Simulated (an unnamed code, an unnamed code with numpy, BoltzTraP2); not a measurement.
## CuCl: Seebeck coefficient, 300 K against p-type doping, fitted and tested on a withheld row

System: CuCl, 2 Cu and 2 Cl in the cell, space group P6_3mc. Cell as run: a = 3.716, b = 3.716, c = 6.184 Å, angles 90.0, 90.0, 120.0°, 4 atoms. From the study “Band extrema and thermoelectric coefficients of CuCl”.

Method: DFT PBEsol, scalar-relativistic, plane waves, PAW (unnamed code). Settings shared by all rows: cutoff 420 eV. Semilocal functionals usually give gaps that are too small, and light masses that are too light along with them.

Boltzmann transport in rigid bands with a constant relaxation time, without phonon drag. Mean of the diagonal.

Computed values, one withheld:

| p-type doping (cm⁻³) | Seebeck coefficient, 300 K (μV/K) |
| --- | --- |
| 1.000e17 | 846.4 |
| 1.000e18 | 648.1 |
| 3.000e18 | 553.6 |
| 1.000e19 | 450.4 |
| 3.000e19 | 357.3 |
| 1.000e20 | ? |
| 3.000e20 | 177.6 |
| 1.000e21 | 106.3 |

Choose a law, fit it, and give the withheld Seebeck coefficient, 300 K (p-type doping = 1.000e20 cm⁻³).

**Law.** For a non-degenerate semiconductor the Seebeck coefficient moves by (k/e) ln 10 = 198 μV/K for each decade of carriers, a straight line in log10 n. Only rows with |S| over 200 μV/K (a picked bound, near the onset of degeneracy) and past any maximum of |S| are used. In symbols, S = c0 + c1 log10 n, with Seebeck coefficient, 300 K in μV/K.

**Fit.** Least squares on 5 rows: the means are 18.3908 for log10 n and 571.16 for the value; the sums about the means are Sxx = 3.64543 and Sxy = -720.247. So c1 = Sxy/Sxx = -197.575 and c0 = 571.16 − c1 × 18.3908 = 4204.73.

| p-type doping (cm⁻³) | log10 n | computed | fit | computed − fit |
| --- | --- | --- | --- | --- |
| 1.000e17 | 17 | 846.4 | 845.95 | 0.45 |
| 1.000e18 | 18 | 648.1 | 648.38 | -0.28 |
| 3.000e18 | 18.477 | 553.6 | 554.14 | -0.54 |
| 1.000e19 | 19 | 450.4 | 450.80 | -0.40 |
| 3.000e19 | 19.477 | 357.3 | 356.56 | 0.74 |

The slope is -198 μV/K a decade, 100 % of the non-degenerate 198.

**Prediction.** At p-type doping = 1.000e20 cm⁻³, log10 n = 20, so the law predicts 253.23 μV/K. The computed value is 258.9 μV/K, 5.67 above the prediction (2.2 % of it). The row lies beyond the fitted rows, so this is an extrapolation. The miss is 11 times the rms residual of the fit, 0.50.

Measured cost of this study's runs, whether or not they are used above (unnamed code, PBEsol, CuCl, 4 atoms, cutoff 420 eV), all on 2 threads of Intel Xeon 6975P-C (Granite Rapids), shared host:

| run | k-mesh | dense mesh | runs | wall time |
| --- | --- | --- | --- | --- |
| SCF | 6×6×4 | – | 1 | 1.7 s |
| cell relaxation | 12×12×6 | – | 3 | 8.8 to 29 s each |
| SCF | 12×12×6 | – | 1 | 4.3 s |
| SCF, dense-mesh levels and bands, from a saved state | 12×12×6 | 18×18×10 | 1 | 12 s |
| SCF and states at listed k-points, from a saved state | 12×12×6 | – | 1 | 7.6 s |

[Hosts, paths, dates, database ids (printed as entryN), source tags and the programs' standing remarks are cut or masked in the printed files.]
